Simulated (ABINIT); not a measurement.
# GeSe (Pnma): changed settings of a GW run in ABINIT

A base run on GeSe (Pnma), then changed inputs.

Program: ABINIT 10.8.3. Level of theory: PBE and many-body steps on it, plane waves. Results are calculated unless marked as measured.

The database entry behind the starting cell differs from later determinations by our own check (about 0.3 % short), so it need not match the best structure at ambient conditions.

## (1) Starting point

The structure is orthorhombic, space group Pnma (No. 62). Conventional cell: a = 10.790 Å, b = 3.820 Å, c = 4.380 Å, α = 90.00°, β = 90.00°, γ = 90.00°. Nearest to Ge lie 3 Se at 2.54 to 2.58 Å. Nearest to Se lie 3 Ge at 2.54 to 2.58 Å. Farther neighbours and most contacts between anions are not listed.

Structure file:

```cif
data_structure
_symmetry_space_group_name_H-M 'P 1'
_symmetry_Int_Tables_number 1
_cell_length_a 10.7900
_cell_length_b 3.8200
_cell_length_c 4.3800
_cell_angle_alpha 90.000
_cell_angle_beta 90.000
_cell_angle_gamma 90.000
_cell_volume 180.53
loop_
_atom_site_label
_atom_site_type_symbol
_atom_site_fract_x
_atom_site_fract_y
_atom_site_fract_z
_atom_site_occupancy
Ge1 Ge 0.12100 0.75000 0.89400 1
Ge2 Ge 0.62100 0.75000 0.60600 1
Ge3 Ge 0.37900 0.25000 0.39400 1
Ge4 Ge 0.87900 0.25000 0.10600 1
Se5 Se 0.85200 0.75000 0.49700 1
Se6 Se 0.35200 0.75000 0.00300 1
Se7 Se 0.64800 0.25000 0.99700 1
Se8 Se 0.14800 0.25000 0.50300 1
```

The cell and positions come from the Crystallography Open Database and are kept as given unless a step says otherwise.

## (2) Screening, 1×2×2 mesh, 152 bands, screening to 87.1 eV

This step: ABINIT 10.8.3; RPA screening on PBE, plane waves, norm-conserving pseudopotentials.

The RPA dielectric matrix is built and inverted for each q.

File run.abi:

```
acell 3*1.0 Angstrom
rprim 
  10.790000000000 0.000000000000 0.000000000000
  0.000000000000 3.820000000000 0.000000000000
  0.000000000000 0.000000000000 4.380000000000
ntypat 2
znucl 32 34
natom 8
typat 1 1 1 1 2 2 2 2
xred 
  0.121000000000 0.750000000000 0.894000000000
  0.621000000000 0.750000000000 0.606000000000
  0.379000000000 0.250000000000 0.394000000000
  0.879000000000 0.250000000000 0.106000000000
  0.852000000000 0.750000000000 0.497000000000
  0.352000000000 0.750000000000 0.003000000000
  0.648000000000 0.250000000000 0.997000000000
  0.148000000000 0.250000000000 0.503000000000
pp_dirpath "pseudos"
pseudos "Ge.upf, Se.upf"
ecut 56
ngkpt 1 2 2
nshiftk 1
shiftk 0 0 0
kptopt 1
chksymbreak 0
istwfk *1
occopt 1
irdwfk 1
optdriver 3
nband 152
ecuteps 3.2
inclvkb 2
awtr 1
symchi 1
indata_prefix "in"
outdata_prefix "out"
tmpdata_prefix "tmp"
```

Started as:

```sh
OMP_NUM_THREADS=1 mpirun -n 16 abinit run.abi > log
```

Log:

```text
.Version 10.8.3 of ABINIT. v10.8.2 released Aug 2026.

 Symmetries : space group Pn m a (# 62); Bravais oP (primitive ortho.)
[... echo of the input left out ...]
== DATASET  1 ==================================================================
-   mpi_nproc: 16, omp_nthreads: 1 (-1 if OMP is not activated)

--- !DatasetInfo
iteration_state: {dtset: 1, }
dimensions: {natom: 8, nkpt: 4, mband: 152, nsppol: 1, nspinor: 1, nspden: 1, mpw: 24448, }
cutoff_energies: {ecut:  56.0, pawecutdg:  -1.0, }
electrons: {nelect:   1.84000000E+02, charge:   0.00000000E+00, occopt:   1.00000000E+00, tsmear:   1.00000000E-02, }

 SCREENING: Calculation of the susceptibility and dielectric matrices

 Based on a program developped by R.W. Godby, V. Olevano, G. Onida, and L. Reining.
 Incorporated in ABINIT by V. Olevano, G.-M. Rignanese, and M. Torrent.
.Using double precision arithmetic ; gwpc =  8

[... cell and pseudopotentials left out ...]
--------------------------------------------------------------------------------

 ==== K-mesh for the wavefunctions ====
 Number of points in the irreducible wedge :     4
[... list of points left out ...]
 Together with  8 symmetry operations and time-reversal symmetry
 yields     4 points in the full Brillouin Zone.

 ==== Q-mesh for the screening function ====
 Number of points in the irreducible wedge :     4
[... list of points left out ...]
 Together with  8 symmetry operations and time-reversal symmetry
 yields     4 points in the full Brillouin Zone.

 setmesh: FFT mesh size selected  =    90x   32x   36
          total number of points  =       103680

 vcoul_init : cutoff-mode = AUXILIARY_FUNCTION
 q-points for optical limit:   1
     1)      0.000010    0.000020    0.000030

- screening: taking advantage of time-reversal symmetry
- Maximum band index for partially occupied states nbvw = 92
- Remaining bands to be divided among processors   nbcw = 60
- Number of bands treated by each node ~3

 Number of electrons calculated from density =  184.0000; Expected =  184.0000
 average of density, n =  0.151030
 r_s =    1.1649
 omega_plasma =   37.4875 [eV]

 calculating chi0 at frequencies [eV] :
  1    0.000000E+00    0.000000E+00
  2    0.000000E+00    3.748752E+01

--------------------------------------------------------------------------------
  q-point number  1        q = ( 0.000000, 0.000000, 0.000000) [r.l.u.]
--------------------------------------------------------------------------------
[... chi0 elements left out ...]
 For q-point:  0.000010 0.000020 0.000030
  dielectric constant =  15.4413
  dielectric constant without local fields =  18.0384

  Average fulfillment of the sum rule on Im[epsilon] for q-point    1 :     17.87  [%]
[... wings left out ...]
  q-point number  2        q = ( 0.000000, 0.500000, 0.000000) [r.l.u.]
--------------------------------------------------------------------------------
[... chi0 elements left out ...]
  Average fulfillment of the sum rule on Im[epsilon] for q-point    2 :     17.51  [%]

 [... 2 further q-points ...]
```

Run time: 56 s. Hardware: 16 MPI ranks of Arm Neoverse V2, shared host; peak memory 16 GiB.

This step gave:

```
ε∞ with local fields, on this mesh, along the program's q direction : 15.44
the same without local fields                                       : 18.04
plasma frequency                                                    : 37.49 eV
plane waves in the screening matrix                                 : 335
```

Local fields lower ε∞ by 14 %. On a Γ-centred mesh this coarse the value itself is usually too large, while a short band sum pulls it down.

## (3) Base

The self-energy is evaluated for the states that the input lists, and the levels follow from it, in one-shot runs by the linearised quasiparticle equation.

This step: G0W0 on PBE, plane waves, norm-conserving pseudopotentials.

run.abi: that of step 2 with these lines changed.

```diff
@@ -29,8 +29,15 @@
 irdwfk 1
-optdriver 3
+optdriver 4
 nband 152
+gwcalctyp 0
+ecutsigx 56
+symsigma 1
+nkptgw 1
+kptgw 
+  0.0000000000 0.0000000000 0.0000000000
+bdgw 
+  91 94
 ecuteps 3.2
-inclvkb 2
-awtr 1
-symchi 1
+irdscr 1
+ppmodel 1
 indata_prefix "in"
```

Log:

```text
.Version 10.8.3 of ABINIT. v10.8.2 released Aug 2026.

 Symmetries : space group Pn m a (# 62); Bravais oP (primitive ortho.)
[... echo of the input left out ...]
== DATASET  1 ==================================================================
-   mpi_nproc: 16, omp_nthreads: 1 (-1 if OMP is not activated)

--- !DatasetInfo
iteration_state: {dtset: 1, }
dimensions: {natom: 8, nkpt: 4, mband: 152, nsppol: 1, nspinor: 1, nspden: 1, mpw: 24448, }
cutoff_energies: {ecut:  56.0, pawecutdg:  -1.0, }
electrons: {nelect:   1.84000000E+02, charge:   0.00000000E+00, occopt:   1.00000000E+00, tsmear:   1.00000000E-02, }

 SIGMA: Calculation of the GW corrections

 Based on a program developped by R.W. Godby, V. Olevano, G. Onida, and L. Reining.
 Incorporated in ABINIT by V. Olevano, G.-M. Rignanese, and M. Torrent.
.Using double precision arithmetic ; gwpc =  8

[... cell and pseudopotentials left out ...]
--------------------------------------------------------------------------------

 ==== K-mesh for the wavefunctions ====
 Number of points in the irreducible wedge :     4
[... list of points left out ...]
 Together with  8 symmetry operations and time-reversal symmetry
 yields     4 points in the full Brillouin Zone.

 ==== Q-mesh for screening function ====
 Number of points in the irreducible wedge :     4
[... list of points left out ...]
 Together with  8 symmetry operations and time-reversal symmetry
 yields     4 points in the full Brillouin Zone.

 vcoul_init : cutoff-mode = AUXILIARY_FUNCTION
 q-points for optical limit:   1
     1)      0.000010    0.000020    0.000030
 setmesh: FFT mesh size selected  =   144x   50x   60
          total number of points  =       432000

 Number of electrons calculated from density =  184.0000; Expected =  184.0000
 average of density, n =  0.151030
 r_s =    1.1649
 omega_plasma =   37.4875 [eV]

 === KS Band Gaps ===
  >>>> For spin  1
   Minimum direct gap =   0.7378 [eV], located at k-point      :   0.0000  0.0000  0.0000
   Fundamental gap    =   0.7378 [eV], Top of valence bands at :   0.0000  0.0000  0.0000
                                       Bottom of conduction at :   0.0000  0.0000  0.0000
 SIGMA fundamental parameters:
 PLASMON POLE MODEL  1
 number of plane-waves for SigmaX                24355
 number of plane-waves for SigmaC and W            335
 number of plane-waves for wavefunctions         24355
 number of bands                                   152
 number of independent spin polarizations            1
 number of spinorial components                      1
 number of k-points in IBZ                           4
 number of q-points in IBZ                           4
 number of symmetry operations                       8
 number of k-points in BZ                            4
 number of q-points in BZ                            4
 number of frequencies for dSigma/dE                 9
 frequency step for dSigma/dE [eV]                0.25
 number of omega for Sigma on real axis              0
 max omega for Sigma on real axis  [eV]           0.00
 zcut for avoiding poles [eV]                     0.10

 EPSILON^-1 parameters (SCR file):
 dimension of the eps^-1 matrix on file            335
 dimension of the eps^-1 matrix used               335
 number of plane-waves for wavefunctions         24355
 number of bands                                   152
 number of q-points in IBZ                           4
 number of frequencies                               2
 number of real frequencies                          1
 number of imag frequencies                          1

 matrix elements of self-energy operator (all in [eV])

 Perturbative Calculation

--- !SelfEnergy_ee
iteration_state: {dtset: 1, }
kpoint     : [   0.000,    0.000,    0.000, ]
spin       : 1
KS_gap     :    0.738
QP_gap     :    1.009
Delta_QP_KS:    0.271
data: !SigmaeeData |
     Band     E0 <VxcDFT>   SigX SigC(E0)      Z dSigC/dE  Sig(E)    E-E0       E
       91   5.337 -13.590 -15.847   2.578   0.783  -0.278 -13.339   0.251   5.587
       92   6.069 -14.205 -16.095   2.370   0.784  -0.275 -13.828   0.377   6.446
       93   6.807 -11.473  -7.534  -3.123   0.795  -0.258 -10.824   0.649   7.455
       94   8.824 -11.330  -7.057  -3.435   0.793  -0.261 -10.666   0.664   9.489

== END DATASET(S) ==============================================================
================================================================================

 -outvars: echo values of variables after computation  --------
           etotal      0.0000000000E+00
            nband         152
             nkpt           4
          spgroup          62
 [... the other variables as echoed above ...]

 Calculation completed.
```

The job ended after 7 s (16 MPI ranks; peak memory 3.2 GiB; 1.8 min of CPU time).

Numbers from this step:

```
G0W0 gap on the points computed              : 1.009 eV
starting gap on the mesh                     : 0.7380 eV
k of the valence top                         : 0, 0, 0
k of the conduction bottom                   : 0, 0, 0
Z at the valence top                         : 0.784
Z at the conduction bottom                   : 0.795
least direct G0W0 gap on the computed points : 1.009 eV
```

The gap on the mesh goes from 0.74 eV to 1.01 eV, a correction of +0.27 eV.

## (4) Fewer bands in the self-energy

run.abi: that of step 3 with these lines changed.

```diff
@@ -30,3 +30,3 @@
 optdriver 4
-nband 152
+nband 112
 gwcalctyp 0
```

Log:

```text
.Version 10.8.3 of ABINIT. v10.8.2 released Aug 2026.

 Symmetries : space group Pn m a (# 62); Bravais oP (primitive ortho.)
[... echo of the input left out ...]
== DATASET  1 ==================================================================
-   mpi_nproc: 16, omp_nthreads: 1 (-1 if OMP is not activated)

--- !DatasetInfo
iteration_state: {dtset: 1, }
dimensions: {natom: 8, nkpt: 4, mband: 112, nsppol: 1, nspinor: 1, nspden: 1, mpw: 24448, }
cutoff_energies: {ecut:  56.0, pawecutdg:  -1.0, }
electrons: {nelect:   1.84000000E+02, charge:   0.00000000E+00, occopt:   1.00000000E+00, tsmear:   1.00000000E-02, }

 SIGMA: Calculation of the GW corrections

 Based on a program developped by R.W. Godby, V. Olevano, G. Onida, and L. Reining.
 Incorporated in ABINIT by V. Olevano, G.-M. Rignanese, and M. Torrent.
.Using double precision arithmetic ; gwpc =  8

[... cell and pseudopotentials left out ...]
--------------------------------------------------------------------------------

 ==== K-mesh for the wavefunctions ====
 Number of points in the irreducible wedge :     4
[... list of points left out ...]
 Together with  8 symmetry operations and time-reversal symmetry
 yields     4 points in the full Brillouin Zone.

 ==== Q-mesh for screening function ====
 Number of points in the irreducible wedge :     4
[... list of points left out ...]
 Together with  8 symmetry operations and time-reversal symmetry
 yields     4 points in the full Brillouin Zone.

 vcoul_init : cutoff-mode = AUXILIARY_FUNCTION
 q-points for optical limit:   1
     1)      0.000010    0.000020    0.000030
 setmesh: FFT mesh size selected  =   144x   50x   60
          total number of points  =       432000

 Number of electrons calculated from density =  184.0000; Expected =  184.0000
[...]
number of k-points in IBZ                           4
 number of q-points in IBZ                           4
 number of symmetry operations                       8
 number of k-points in BZ                            4
 number of q-points in BZ                            4
 number of frequencies for dSigma/dE                 9
 frequency step for dSigma/dE [eV]                0.25
 number of omega for Sigma on real axis              0
 max omega for Sigma on real axis  [eV]           0.00
 zcut for avoiding poles [eV]                     0.10

 EPSILON^-1 parameters (SCR file):
 dimension of the eps^-1 matrix on file            335
 dimension of the eps^-1 matrix used               335
 number of plane-waves for wavefunctions         24355
 number of bands                                   152
 number of q-points in IBZ                           4
 number of frequencies                               2
 number of real frequencies                          1
 number of imag frequencies                          1

 matrix elements of self-energy operator (all in [eV])

 Perturbative Calculation

--- !SelfEnergy_ee
iteration_state: {dtset: 1, }
kpoint     : [   0.000,    0.000,    0.000, ]
spin       : 1
KS_gap     :    0.738
QP_gap     :    1.120
Delta_QP_KS:    0.382
data: !SigmaeeData |
     Band     E0 <VxcDFT>   SigX SigC(E0)      Z dSigC/dE  Sig(E)    E-E0       E
       91   5.337 -13.590 -15.847   3.245   0.794  -0.260 -12.805   0.784   6.121
       92   6.069 -14.205 -16.095   3.042   0.796  -0.256 -13.287   0.918   6.987
       93   6.807 -11.473  -7.534  -2.334   0.810  -0.234 -10.173   1.300   8.107
       94   8.824 -11.330  -7.057  -2.519   0.812  -0.232  -9.906   1.424  10.248

== END DATASET(S) ==============================================================
================================================================================

 -outvars: echo values of variables after computation  --------
           etotal      0.0000000000E+00
            nband         112
             nkpt           4
          spgroup          62
 [... the other variables as echoed above ...]

 Calculation completed.
```

Elapsed: 7.4 s, on 16 MPI ranks; peak memory 3.3 GiB.

This step gave:

* G0W0 gap on the points computed: 1.120 eV
* starting gap on the mesh: 0.7380 eV
* k of the valence top: 0, 0, 0
* k of the conduction bottom: 0, 0, 0
* Z at the valence top: 0.796
* Z at the conduction bottom: 0.81
* least direct G0W0 gap on the computed points: 1.120 eV

## (5) Scissors in G

run.abi: that of step 4 with these lines changed.

```diff
@@ -30,3 +30,3 @@
 optdriver 4
-nband 112
+nband 152
 gwcalctyp 0
@@ -42,2 +42,3 @@
 ppmodel 1
+mbpt_sciss 1.0 eV
 indata_prefix "in"
```

Log:

```text
.Version 10.8.3 of ABINIT. v10.8.2 released Aug 2026.

 Symmetries : space group Pn m a (# 62); Bravais oP (primitive ortho.)
[... echo of the input left out ...]
== DATASET  1 ==================================================================
-   mpi_nproc: 16, omp_nthreads: 1 (-1 if OMP is not activated)

--- !DatasetInfo
iteration_state: {dtset: 1, }
dimensions: {natom: 8, nkpt: 4, mband: 152, nsppol: 1, nspinor: 1, nspden: 1, mpw: 24448, }
cutoff_energies: {ecut:  56.0, pawecutdg:  -1.0, }
electrons: {nelect:   1.84000000E+02, charge:   0.00000000E+00, occopt:   1.00000000E+00, tsmear:   1.00000000E-02, }

 SIGMA: Calculation of the GW corrections

 Based on a program developped by R.W. Godby, V. Olevano, G. Onida, and L. Reining.
 Incorporated in ABINIT by V. Olevano, G.-M. Rignanese, and M. Torrent.
.Using double precision arithmetic ; gwpc =  8

[... cell and pseudopotentials left out ...]
--------------------------------------------------------------------------------

 ==== K-mesh for the wavefunctions ====
 Number of points in the irreducible wedge :     4
[... list of points left out ...]
 Together with  8 symmetry operations and time-reversal symmetry
 yields     4 points in the full Brillouin Zone.

 ==== Q-mesh for screening function ====
 Number of points in the irreducible wedge :     4
[... list of points left out ...]
 Together with  8 symmetry operations and time-reversal symmetry
 yields     4 points in the full Brillouin Zone.

 vcoul_init : cutoff-mode = AUXILIARY_FUNCTION
 q-points for optical limit:   1
     1)      0.000010    0.000020    0.000030
 setmesh: FFT mesh size selected  =   144x   50x   60
          total number of points  =       432000

 Number of electrons calculated from density =  184.0000; Expected =  184.0000
[...]
number of q-points in IBZ                           4
 number of symmetry operations                       8
 number of k-points in BZ                            4
 number of q-points in BZ                            4
 number of frequencies for dSigma/dE                 9
 frequency step for dSigma/dE [eV]                0.25
 number of omega for Sigma on real axis              0
 max omega for Sigma on real axis  [eV]           0.00
 zcut for avoiding poles [eV]                     0.10
 scissor energy [eV]                              1.00

 EPSILON^-1 parameters (SCR file):
 dimension of the eps^-1 matrix on file            335
 dimension of the eps^-1 matrix used               335
 number of plane-waves for wavefunctions         24355
 number of bands                                   152
 number of q-points in IBZ                           4
 number of frequencies                               2
 number of real frequencies                          1
 number of imag frequencies                          1

 matrix elements of self-energy operator (all in [eV])

 Perturbative Calculation

--- !SelfEnergy_ee
iteration_state: {dtset: 1, }
kpoint     : [   0.000,    0.000,    0.000, ]
spin       : 1
KS_gap     :    0.738
QP_gap     :    1.120
Delta_QP_KS:    0.383
data: !SigmaeeData |
     Band     E0 <VxcDFT>   SigX SigC(E0)      Z dSigC/dE  Sig(E)    E-E0       E
       91   5.337 -13.590 -15.847   2.638   0.785  -0.273 -13.291   0.299   5.636
       92   6.069 -14.205 -16.095   2.436   0.788  -0.270 -13.774   0.431   6.500
       93   6.807 -11.473  -7.534  -3.173   0.798  -0.254 -10.659   0.813   7.620
       94   8.824 -11.330  -7.057  -3.475   0.795  -0.258 -10.491   0.839   9.664

== END DATASET(S) ==============================================================
================================================================================

 -outvars: echo values of variables after computation  --------
           etotal      0.0000000000E+00
            nband         152
             nkpt           4
          spgroup          62
 [... the other variables as echoed above ...]

 Calculation completed.
```

Elapsed: 7 s, on 16 MPI ranks; peak memory 3.1 GiB.

Numbers from this step:

```
G0W0 gap on the points computed              : 1.12 eV
starting gap on the mesh                     : 0.7380 eV
k of the valence top                         : 0, 0, 0
k of the conduction bottom                   : 0, 0, 0
Z at the valence top                         : 0.788
Z at the conduction bottom                   : 0.798
least direct G0W0 gap on the computed points : 1.12 eV
```

(Part 1 of 2 ends here.)

[Paths, hosts, dates, memory and timing lines, banners, echoed tables and standing remarks are left out of the program output.]

[Logs are printed without paths, hosts, clocks, repeated set-up lines and the standing remarks that a program may print on its own settings, such as how far it seeks lower states.]

[Runs of the session that timed out or met a known fault of the program may be left out.]

[Hosts, paths, dates, database ids (printed as entryN), source tags and the programs' standing remarks are cut or masked in the printed files.]

[G0W0 gaps are taken among the corrected bands and points alone; a level outside them can change the order at an edge.]

[Where the unnamed code stands beside ABINIT at settings called matched, ABINIT's density can come from a denser mesh and the files from another edition; pairs whose starting gaps differed by over 0.03 eV were left out, so agreement reads better than it is.]
